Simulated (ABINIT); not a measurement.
Ag3SI (Pm-3m), treated twice.

The structure is cubic, space group Pm-3m (No. 221). The conventional cell has a = 4.890 Å, b = 4.890 Å, c = 4.890 Å, α = 90.00°, β = 90.00°, γ = 90.00°. Nearest to Ag lie 2 S at 2.45 Å and 4 I at 3.46 Å and 8 Ag at 3.46 Å. Nearest to S lie 6 Ag at 2.45 Å. Nearest to I lie 12 Ag at 3.46 Å. Farther neighbours and most contacts between anions are not listed.

```xyz
5
Lattice="4.8900 0.0000 0.0000 0.0000 4.8900 0.0000 0.0000 0.0000 4.8900" Properties=species:S:1:pos:R:3 pbc="T T T"
Ag    2.4450    2.4450    0.0000
Ag    0.0000    2.4450    2.4450
Ag    2.4450    0.0000    2.4450
S     2.4450    2.4450    2.4450
I     0.0000    0.0000    0.0000
```

The cell and positions come from the Crystallography Open Database and are kept as given unless a step says otherwise. Spin-orbit coupling is left out unless a run names it.

The first (ABINIT, G0W0 on PBEsol, norm-conserving files, 2×2×2 mesh, 112 bands, screening to 114.3 eV, Godby-Needs plasmon pole) moved the gap on the mesh from 0.67 eV to 1.38 eV.

Q: What gap does the second give (ABINIT, G0W0 on PBEsol, norm-conserving files, 2×2×2 mesh, 224 bands, screening to 176.9 eV, Godby-Needs plasmon pole)?

1.37 eV, that is −0.004 eV from the first. More bands and a higher cutoff deepen the correlation part, unequally for the two edges.

In the G0W0 run levels were corrected at 2 k points alone, so a gap called «on the mesh» is the least over those, and an edge elsewhere would be missed.

The 2×2×2 mesh is coarse for this cell, which bears on the long-range parts of exchange and screening.

Measured cost of this study's runs, whether or not they are used above (ABINIT, PBEsol, Ag3SI, 5 atoms, cutoff 37 Ha), all on 4 MPI ranks of Intel Xeon Platinum 8175M at 2.50GHz (Skylake/Cascade Lake), shared host:

| run | k-mesh | bands | screening cutoff | frequencies | wall time |
| --- | --- | --- | --- | --- | --- |
| SCF | 4×4×4 | – | – | – | 2.1 min |
| states at fixed density | 2×2×2 | 246 | – | – | 3.5 min |
| screening | 2×2×2 | 112 | 4.2 Ha | plasmon pole | 60 s |
| G0W0 self-energy | 2×2×2 | 112 | 4.2 Ha | plasmon pole | 24 s |
| screening | 2×2×2 | 224 | 6.5 Ha | plasmon pole | 2.8 min |
| G0W0 self-energy | 2×2×2 | 224 | 6.5 Ha | plasmon pole | 91 s |

Each time is that of one step. Some steps read the files of earlier runs, which need not all be listed here.

[Paths, hosts, dates, memory and timing lines, banners, echoed tables and standing remarks are left out of the program output.]

[Logs are printed without paths, hosts, clocks, repeated set-up lines and the standing remarks that a program may print on its own settings, such as how far it seeks lower states.]

[Runs of the session that timed out or met a known fault of the program may be left out.]

[Hosts, paths, dates, database ids (printed as entryN), source tags and the programs' standing remarks are cut or masked in the printed files.]

[G0W0 gaps are taken among the corrected bands and points alone; a level outside them can change the order at an edge.]

[Where the unnamed code stands beside ABINIT at settings called matched, ABINIT's density can come from a denser mesh and the files from another edition; pairs whose starting gaps differed by over 0.03 eV were left out, so agreement reads better than it is.]
